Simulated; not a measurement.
# Meshes and cutoff for the phonons of ZrO2 (Cubic zirconia, Fm-3m), part 2 of 4

Wanted: convergence of the phonons of ZrO2 (Cubic zirconia, Fm-3m) against cost.

DFT LDA, scalar-relativistic, plane waves, PAW; PAW set soft_1.

So far, highest frequency on the path or at a solved wavevector (cm⁻¹): step 3 (phonons on a q mesh) 692; step 4 (q mesh 2×2×2) 692. The relaxed cell has a = 5.026 Å (conventional setting).

The database entry behind the starting cell differs from later determinations by our own check (about 0.5 % short), so it need not match the best structure at ambient conditions.

## (5) Another q mesh, k-mesh 9×9×9, q mesh 3×3×3

The q mesh is changed to 3×3×3, to see how far the force constants must reach; the k mesh is 9×9×9, against 8×8×8 in the base run, so that the q mesh divides it.

input.yaml reads:

```yaml
crystal:
  lattice:
    - [0.0, 2.5132368854, 2.5132368854]
    - [2.5132368854, 0.0, 2.5132368854]
    - [2.5132368854, 2.5132368854, 0.0]
  atoms:
    - { symbol: Zr, position: [0.0, 0.0, 0.0] }
    - { symbol: O, position: [0.25, 0.25, 0.25] }
    - { symbol: O, position: [0.75, 0.75, 0.75] }
kpoints:
  mp_grid: { grid: [9, 9, 9] }
hamiltonian:
  xc: lda
  pseudopotentials: { kind: paw, paw: { folder: soft_1 }, xc_functional: pbe }
scf:
  occupations: { method: fixed }
output:
  eigenvalues: true
phonons:
  method: dfpt
  qmesh: [3, 3, 3]
  temperatures: { t_max: 1000, t_step: 50 }
  qpath:
    path:
      - [[0.0, 0.0, 0.0], [0.5, 0.0, 0.5], [0.625, 0.25, 0.625]]
      - [[0.375, 0.375, 0.75], [0.0, 0.0, 0.0], [0.5, 0.5, 0.5], [0.5, 0.25, 0.75], [0.5, 0.0, 0.5]]
    npoints: 10
  non_analytic_term:
    high_frequency_dielectric_tensor: [[5.8014, 0.0, 0.0], [0.0, 5.8014, 0.0], [0.0, 0.0, 5.8014]]
    born_effective_charges:
      - { species: Zr, tensor: [[5.7433, 0.0, 0.0], [0.0, 5.7433, 0.0], [0.0, 0.0, 5.7433]] }
      - { species: O, tensor: [[-2.8717, 0.0, 0.0], [0.0, -2.8717, 0.0], [0.0, 0.0, -2.8717]] }
      - { species: O, tensor: [[-2.8717, 0.0, 0.0], [0.0, -2.8717, 0.0], [0.0, 0.0, -2.8717]] }
    source: "zone-centre run at this cell"
```

Run with:

```console
$ dft run input.yaml --threads 8 --pin off --max-ram 16384MiB --backend cpu --events-out ev --progress --plain --runs-dir out
```

Numbers of over 12 decimals in the logs are rounded to 6 here.

Output:

```text
[...]
Crystal: 3 atoms, lattice volume = 31.749 Å³
Basis set: ecut = 420 eV, 609 PW (Γ), exchange–correlation on 48×48×48 points (8 copies of the dense FFT grid, shifted against one another)
Bands: 16, of which v1, the nominal top of the filled ones, is band 12 counted from 1 (11 counted from 0)
Symmetry: 48 space group operations
k-points: 35 of 729
[...]
k-point 34: bands = [... 8 lower, 9.6017, 10.0350, 11.0439, 11.9944, 16.7876, 17.0257, 18.9924, 19.1773]
[...]
ASR residual: 1.102e-4 → 0.000e0 eV/Å²; symmetrization residual: 1.403e-6 eV/Å²
  ASR residual per site (eV/Å²): 1.10e-4 3.31e-5 3.31e-5
  Γ frequencies (cm⁻¹): 0.00 0.00 0.00 262.41 262.41 262.41 580.31 580.31 580.31
--- Phonons (arbitrary-q DFPT): 4 irreducible q on the 3×3×3 mesh ---
[...]
interpolated dispersion: 63 rows × 9 modes
[...]
[key lines of the parts left out:]
SCF converged after 9 iterations
Free energy (F): -5193.579218 eV
Fermi energy:    12.305866 eV
```

Wall time 16 s (8 threads of Arm Neoverse V2, shared host); peak memory 0.79 GiB; 1.9 min of CPU time.

Numbers from this step:

```
gap on the k-mesh                                       : 3.404 eV
sum-rule residual before enforcement                    : 1.10e-4 eV/Å²
lowest frequency on the path                            : -127.9 cm⁻¹
highest frequency on the path or at a solved wavevector : 691.2 cm⁻¹
lowest mode on the q mesh (acoustic modes at Γ apart)   : 119.7 cm⁻¹
```

Frequencies (cm⁻¹) solved at each irreducible wavevector; negative means imaginary. Frequencies by wavevector, by row:

```
q in reciprocal lattice units  star  mode 1  mode 2  mode 3  mode 4  mode 5  mode 6  mode 7  mode 8  mode 9
                        0 0 0     1       0       0       0   262.4   262.4   262.4   580.3   580.3   580.3
                   0 0 0.3333     8   119.7   119.7   240.7   366.8   366.8   520.9   539.4   539.4   619.6
              0 0.3333 0.3333     6   124.8   124.8   289.6   289.6   303.9   320.5     570     570   683.6
             0 0.3333 -0.3333    12   133.3   136.8   243.8   266.6   363.8   411.7   515.9   578.9   658.6
```

## (6) Another k mesh, k-mesh 2×2×2, q mesh 2×2×2

The k mesh is changed to 2×2×2 on a small fixed q mesh, to find the coarsest that serves.

input.yaml, the sections that differ from step 5:

```yaml
kpoints:
  mp_grid: { grid: [2, 2, 2] }
phonons:
  method: dfpt
  dielectric: true
  rigid_motions: translations
  qmesh: [2, 2, 2]
  temperatures: { t_max: 1000, t_step: 50 }
  qpath:
    path:
      - [[0.0, 0.0, 0.0], [0.5, 0.0, 0.5], [0.625, 0.25, 0.625]]
      - [[0.375, 0.375, 0.75], [0.0, 0.0, 0.0], [0.5, 0.5, 0.5], [0.5, 0.25, 0.75], [0.5, 0.0, 0.5]]
    npoints: 10
# crystal, hamiltonian, scf, output: as in step 5
```

Output:

```text
[...]
Crystal: 3 atoms, lattice volume = 31.749 Å³
Basis set: ecut = 420 eV, 609 PW (Γ), exchange–correlation on 48×48×48 points (8 copies of the dense FFT grid, shifted against one another)
Bands: 16, of which v1, the nominal top of the filled ones, is band 12 counted from 1 (11 counted from 0)
Symmetry: 48 space group operations
k-points: 5 of 8 (irreducible under 4 space group operations)
[...]
SCF iter   1: F=—  HF=-5193.225668 eV  |F-HF|=—  |Δ(HF+E_count)|=         —  Δρ=6.44e-2  dr2=1.26e0  ethr=3.10e-3  ⟨swp⟩=4.0  Hψ=355  notcnv=0  defer=10
[...]
SCF iter   8: F=-5192.972314 eV  HF=-5192.972314 eV  |F-HF|=2.00e-11  |Δ(HF+E_count)|=   8.26e-9  Δρ=7.48e-7  dr2=3.23e-11  ethr=1.00e-12  ⟨swp⟩=7.2  Hψ=555  notcnv=0
SCF 1 converged in 8 iterations: F = -5192.972314 eV  dr2 = 3.23e-11
[...]
DFPT response loops at Γ: preconditioner auto → none (the input reference at scf.mixing.eps_inf says where Resta's filter doesn't serve); β = 0.50; Broyden in place of MSR1
── the response to a field inside a basis, on 6×6×6 k-points: an SCF that follows is theirs, and a resumed run solves both again ──
Bands: 13, of which v1, the nominal top of the filled ones, is band 12 counted from 1 (11 counted from 0)
k-points: 28 of 216 (irreducible under 12 space group operations)
[...]
Eigensolver: Dense (28 Hₖ)
SCF iter   1: F=—  HF=-5193.607862 eV  |F-HF|=—  |Δ(HF+E_count)|=         —  Δρ=1.65e-2  dr2=9.37e-2  ethr=1.00e-1
[...]
SCF iter   6: F=-5193.583794 eV  HF=-5193.583794 eV  |F-HF|=8.43e-9  |Δ(HF+E_count)|=   1.77e-8  Δρ=4.83e-6  dr2=9.63e-9  ethr=5.65e-10
SCF 1 converged in 6 iterations: F = -5193.583794 eV  dr2 = 9.63e-9
[...]
WARN: field response: ε∞ stands inside a basis, on 6×6×6 points; the force constants stand on the 2×2×2 k-mesh, whose period is 9.10 times the interband length at k = (0.0000, 0.0000, -0.5000), direct gap 5.469 eV, under 14: take them and everything formed from them as unconverged, and compare with a denser kpoints.mp_grid
[...]
SCF converged after 8 iterations
Free energy (F): -5192.972314 eV
[...]
Internal energy: -5192.972314 eV  (E = F + TS)
E sigma→0 (E₀):  -5192.972314 eV
Fermi energy:    12.552186 eV
[...]
--- Band table (eV; the first three rows and the last of 5) ---
  k-point 0: bands = [... 8 lower, 6.9447, 11.9817, 11.9817, 11.9817, 15.6024, 15.6024, 19.0567, 22.1800]
  k-point 1: bands = [... 8 lower, 9.8610, 9.9605, 10.8317, 10.8317, 16.3007, 16.3007, 18.7312, 21.2026]
  k-point 2: bands = [... 8 lower, 9.2559, 10.9036, 10.9036, 12.5522, 16.1210, 17.0854, 18.4903, 19.9175]
  k-point 4: bands = [... 8 lower, 9.2559, 10.9036, 10.9036, 12.5522, 16.1210, 17.0854, 18.4903, 19.9175]
--- Phonons (Γ-DFPT): 2 representative perturbations + reference, on 5 of 8 k-points (Σ response iterations 6) ---
  k mesh reduced under 4 symmetry operations, with k and −k counted as one. Each operation leaves every solved perturbation unchanged. A smaller set is not considered because the run solves the response to a homogeneous field
  ASR residual: 7.007e-5 → 0.000e0 eV/Å²; symmetrization residual: 1.912e-6 eV/Å²
  ASR residual per site (eV/Å²): 7.01e-5 5.11e-5 5.11e-5
  Γ frequencies (cm⁻¹): -156.03 -156.03 -156.03 0.00 0.00 0.00 585.62 585.62 585.62
  ε∞ (high-frequency dielectric tensor):
        5.804118     0.000000     0.000000
        0.000000     5.804118     0.000000
        0.000000     0.000000     5.804118
  softest optical mode at Γ: -156.03 cm⁻¹; the repairs (sum rule, projections) moved no ω² at Γ by more than (1.08 cm⁻¹)²
  Born effective charges Z* (e; rows j = field, columns β = displacement):
    site 0:
         5.74213    0.00000   -0.00000
        -0.00000    5.74213    0.00000
         0.00000    0.00000    5.74213
    site 1:
        -2.87107   -0.00000    0.00000
         0.00000   -2.87107   -0.00000
        -0.00000   -0.00000   -2.87107
    site 2:
        -2.87107   -0.00000   -0.00000
         0.00000   -2.87107   -0.00000
        -0.00000   -0.00000   -2.87107
  Z* charge neutrality: 4.665e-4 e pre-enforcement
  solved inside a basis spanned on kpoints, on 6×6×6 k-points, its susceptibility summed on 8×8×8: ε∞ is read to err by 1.6e-2, Z* by 2.5e-2 e (field_mesh: kpoints solves on kpoints); Z* is corrected for what the basis lacks
  optical modes at Γ without the LO–TO term, one row a degenerate level:
      ω (cm⁻¹)  modes    IR ((D/Å)²/amu)
       -156.03      3            96.3360
        585.62      3             0.0000
  optical modes at Γ + LO–TO along q̂ = [1.0000, 0.0000, 0.0000]:
      ω (cm⁻¹)  modes    IR ((D/Å)²/amu)
       -156.03      2            64.2240
        585.62      3             0.0000
        589.34      1            32.1120
  optical modes at Γ + LO–TO along q̂ = [0.0000, 1.0000, 0.0000]:
      ω (cm⁻¹)  modes    IR ((D/Å)²/amu)
       -156.03      2            64.2240
        585.62      3             0.0000
        589.34      1            32.1120
  optical modes at Γ + LO–TO along q̂ = [0.0000, 0.0000, 1.0000]:
      ω (cm⁻¹)  modes    IR ((D/Å)²/amu)
       -156.03      2            64.2240
        585.62      3             0.0000
        589.34      1            32.1120
--- Phonons (arbitrary-q DFPT): 3 irreducible q on the 2×2×2 mesh ---
[...]
interpolated dispersion: 63 rows × 9 modes
[...]
```

The job ended after 3.3 s (8 threads; peak memory 0.43 GiB).

The run finished; it serves as a test, and its numbers are not taken as the result.

## (7) Another k mesh, k-mesh 4×4×4, q mesh 2×2×2

The k mesh is changed to 4×4×4 on a small fixed q mesh, to find the coarsest that serves.

input.yaml, as its differences from that of step 6:

```diff
@@ -10,3 +10,3 @@
 kpoints:
-  mp_grid: { grid: [2, 2, 2] }
+  mp_grid: { grid: [4, 4, 4] }
 hamiltonian:
```

Output:

```text
[...]
Crystal: 3 atoms, lattice volume = 31.749 Å³
Basis set: ecut = 420 eV, 609 PW (Γ), exchange–correlation on 48×48×48 points (8 copies of the dense FFT grid, shifted against one another)
Bands: 16, of which v1, the nominal top of the filled ones, is band 12 counted from 1 (11 counted from 0)
Symmetry: 48 space group operations
k-points: 18 of 64 (irreducible under 4 space group operations, time reversal used)
[...]
SCF iter   1: F=—  HF=-5193.751419 eV  |F-HF|=—  |Δ(HF+E_count)|=         —  Δρ=5.61e-2  dr2=9.29e-1  ethr=3.10e-3  ⟨swp⟩=4.0  Hψ=1267  notcnv=0  defer=36
[...]
SCF iter   9: F=-5193.578811 eV  HF=-5193.578811 eV  |F-HF|=1.82e-12  |Δ(HF+E_count)|=  7.64e-11  Δρ=5.10e-8  dr2=7.66e-13  ethr=1.00e-12  ⟨swp⟩=7.5  Hψ=1660  notcnv=0
SCF 1 converged in 9 iterations: F = -5193.578811 eV  dr2 = 7.66e-13
[...]
Bands: 13, of which v1, the nominal top of the filled ones, is band 12 counted from 1 (11 counted from 0)
k-points: 28 of 216 (irreducible under 12 space group operations)
[...]
Eigensolver: Dense (28 Hₖ)
SCF iter   1: F=—  HF=-5193.583443 eV  |F-HF|=—  |Δ(HF+E_count)|=         —  Δρ=7.62e-4  dr2=2.63e-5  ethr=1.00e-1
[...]
SCF iter   4: F=-5193.583437 eV  HF=-5193.583437 eV  |F-HF|=4.57e-9  |Δ(HF+E_count)|=   1.08e-6  Δρ=1.66e-5  dr2=2.54e-8  ethr=1.91e-8
SCF 1 converged in 4 iterations: F = -5193.583437 eV  dr2 = 2.54e-8
[...]
SCF converged after 9 iterations
Free energy (F): -5193.578811 eV
[...]
Internal energy: -5193.578811 eV  (E = F + TS)
E sigma→0 (E₀):  -5193.578811 eV
Fermi energy:    12.359032 eV
[...]
--- Band table (eV; the first three rows and the last of 18) ---
  k-point 0: bands = [... 8 lower, 6.8559, 11.8031, 11.8031, 11.8031, 15.7097, 15.7097, 19.0098, 22.2153]
  k-point 1: bands = [... 8 lower, 8.3772, 10.6802, 10.9871, 10.9871, 16.4816, 16.4816, 19.3484, 21.4989]
  k-point 2: bands = [... 8 lower, 9.7232, 9.8142, 10.6735, 10.6735, 16.4104, 16.4104, 18.8328, 21.2323]
  k-point 17: bands = [... 8 lower, 9.8959, 9.8959, 10.9222, 12.1446, 16.8666, 17.0416, 19.0001, 19.0001]
[...]
ASR residual: 3.536e-5 → 0.000e0 eV/Å²; symmetrization residual: 3.082e-7 eV/Å²
  ASR residual per site (eV/Å²): 3.54e-5 2.81e-5 2.81e-5
  Γ frequencies (cm⁻¹): 0.00 0.00 0.00 261.62 261.62 261.62 580.23 580.23 580.23
  ε∞ (high-frequency dielectric tensor):
        5.802621    -0.000000    -0.000000
       -0.000000     5.802621     0.000000
       -0.000000     0.000000     5.802621
  ε⁰ (static dielectric tensor: ions relaxed, cell fixed):
       37.323600    -0.000000    -0.000000
       -0.000000    37.323600     0.000000
       -0.000000     0.000000    37.323600
  ε⁰ − ε∞ (ionic part):
       31.520979    -0.000000    -0.000000
       -0.000000    31.520979     0.000000
       -0.000000     0.000000    31.520979
[...]
Born effective charges Z* (e; rows j = field, columns β = displacement):
    site 0:
         5.74248    0.00000    0.00000
        -0.00000    5.74248   -0.00000
         0.00000    0.00000    5.74248
    site 1:
        -2.87124   -0.00000   -0.00000
         0.00000   -2.87124    0.00000
         0.00000   -0.00000   -2.87124
    site 2:
        -2.87124   -0.00000   -0.00000
         0.00000   -2.87124    0.00000
        -0.00000   -0.00000   -2.87124
  Z* charge neutrality: 3.027e-4 e pre-enforcement
[...]
optical modes at Γ without the LO–TO term, one row a degenerate level:
      ω (cm⁻¹)  modes    IR ((D/Å)²/amu)
        261.62      3            96.3478
        580.23      3             0.0000
  optical modes at Γ + LO–TO along q̂ = [1.0000, 0.0000, 0.0000]:
      ω (cm⁻¹)  modes    IR ((D/Å)²/amu)
        261.62      2            64.2319
        580.23      3             0.0000
        663.52      1            32.1159
  optical modes at Γ + LO–TO along q̂ = [0.0000, 1.0000, 0.0000]:
      ω (cm⁻¹)  modes    IR ((D/Å)²/amu)
        261.62      2            64.2319
        580.23      3             0.0000
        663.52      1            32.1159
  optical modes at Γ + LO–TO along q̂ = [0.0000, 0.0000, 1.0000]:
      ω (cm⁻¹)  modes    IR ((D/Å)²/amu)
        261.62      2            64.2319
        580.23      3             0.0000
        663.52      1            32.1159
--- Phonons (arbitrary-q DFPT): 3 irreducible q on the 2×2×2 mesh ---
[...]
interpolated dispersion: 63 rows × 9 modes
[...]
```

It took 4.1 s on 8 threads; peak memory 0.42 GiB.

The run finished; it serves as a test, and its numbers are not taken as the result.

## (8) Another k mesh, k-mesh 6×6×6, q mesh 2×2×2

The k mesh is changed to 6×6×6 on a small fixed q mesh, to find the coarsest that serves.

input.yaml, as its differences from that of step 7:

```diff
@@ -10,3 +10,3 @@
 kpoints:
-  mp_grid: { grid: [4, 4, 4] }
+  mp_grid: { grid: [6, 6, 6] }
 hamiltonian:
```

Output:

```text
[...]
Crystal: 3 atoms, lattice volume = 31.749 Å³
Basis set: ecut = 420 eV, 609 PW (Γ), exchange–correlation on 48×48×48 points (8 copies of the dense FFT grid, shifted against one another)
Bands: 16, of which v1, the nominal top of the filled ones, is band 12 counted from 1 (11 counted from 0)
Symmetry: 48 space group operations
[...]
ω (cm⁻¹)  modes    IR ((D/Å)²/amu)
[...]
663.81      1            32.1157
  optical modes at Γ + LO–TO along q̂ = [0.0000, 0.0000, 1.0000]:
      ω (cm⁻¹)  modes    IR ((D/Å)²/amu)
        262.37      2            64.2315
        580.29      3             0.0000
        663.81      1            32.1157
--- Phonons (arbitrary-q DFPT): 3 irreducible q on the 2×2×2 mesh ---
[...]
interpolated dispersion: 63 rows × 9 modes
[...]
[key lines of the parts left out:]
SCF converged after 9 iterations
Free energy (F): -5193.579362 eV
Fermi energy:    12.358969 eV
```

Wall time 6.1 s (8 threads); peak memory 0.48 GiB; 38 s of CPU time.

A gap read on the k-mesh alone can miss the band edges.

The highest optical mode at the zone centre (no LO-TO term) is 580.3 cm⁻¹, -0.0 cm⁻¹ against the base run.

## (9) Another k mesh, q mesh 2×2×2

The k mesh is changed to 8×8×8 on a small fixed q mesh, to find the coarsest that serves.

input.yaml, as its differences from that of step 8:

```diff
@@ -10,3 +10,3 @@
 kpoints:
-  mp_grid: { grid: [6, 6, 6] }
+  mp_grid: { grid: [8, 8, 8] }
 hamiltonian:
```

Output:

```text
[...]
Crystal: 3 atoms, lattice volume = 31.749 Å³
Basis set: ecut = 420 eV, 609 PW (Γ), exchange–correlation on 48×48×48 points (8 copies of the dense FFT grid, shifted against one another)
Bands: 16, of which v1, the nominal top of the filled ones, is band 12 counted from 1 (11 counted from 0)
Symmetry: 48 space group operations
[...]
ω (cm⁻¹)  modes    IR ((D/Å)²/amu)
[...]
663.97      1            32.1253
  optical modes at Γ + LO–TO along q̂ = [0.0000, 0.0000, 1.0000]:
      ω (cm⁻¹)  modes    IR ((D/Å)²/amu)
        262.41      2            64.2506
        580.30      3             0.0000
        663.97      1            32.1253
--- Phonons (arbitrary-q DFPT): 3 irreducible q on the 2×2×2 mesh ---
[...]
interpolated dispersion: 63 rows × 9 modes
[...]
[key lines of the parts left out:]
SCF converged after 9 iterations
Free energy (F): -5193.579285 eV
Fermi energy:    12.358904 eV
```

Run time: 6.9 s. Hardware: 8 threads; peak memory 0.55 GiB; 47 s of CPU time.

The highest optical mode at the zone centre (no LO-TO term) is 580.3 cm⁻¹, +0.0 cm⁻¹ against the base run.

## (10) Another k mesh, k-mesh 12×12×12, q mesh 2×2×2

The k mesh is changed to 12×12×12 on a small fixed q mesh, to find the coarsest that serves.

input.yaml, as its differences from that of step 9:

```diff
@@ -10,3 +10,3 @@
 kpoints:
-  mp_grid: { grid: [8, 8, 8] }
+  mp_grid: { grid: [12, 12, 12] }
 hamiltonian:
```

Output:

```text
[...]
Crystal: 3 atoms, lattice volume = 31.749 Å³
Basis set: ecut = 420 eV, 609 PW (Γ), exchange–correlation on 48×48×48 points (8 copies of the dense FFT grid, shifted against one another)
Bands: 16, of which v1, the nominal top of the filled ones, is band 12 counted from 1 (11 counted from 0)
Symmetry: 48 space group operations
[...]
ω (cm⁻¹)  modes    IR ((D/Å)²/amu)
[...]
663.89      1            32.1253
  optical modes at Γ + LO–TO along q̂ = [0.0000, 0.0000, 1.0000]:
      ω (cm⁻¹)  modes    IR ((D/Å)²/amu)
        262.42      2            64.2505
        580.31      3             0.0000
        663.89      1            32.1253
--- Phonons (arbitrary-q DFPT): 3 irreducible q on the 2×2×2 mesh ---
[...]
interpolated dispersion: 63 rows × 9 modes
[...]
[key lines of the parts left out:]
SCF converged after 9 iterations
Free energy (F): -5193.579265 eV
Fermi energy:    12.358899 eV
```

Wall time 19 s (8 threads); peak memory 1 GiB.

The highest optical mode at the zone centre (no LO-TO term) is 580.3 cm⁻¹, +0.0 cm⁻¹ against the base run.

[end of part 2 of 4]

[Logs are printed without paths, hosts, clocks, repeated set-up lines and the standing remarks that a program may print on its own settings, such as how far it seeks lower states.]

[Hosts, paths, dates, database ids (printed as entryN), source tags and the programs' standing remarks are cut or masked in the printed files.]
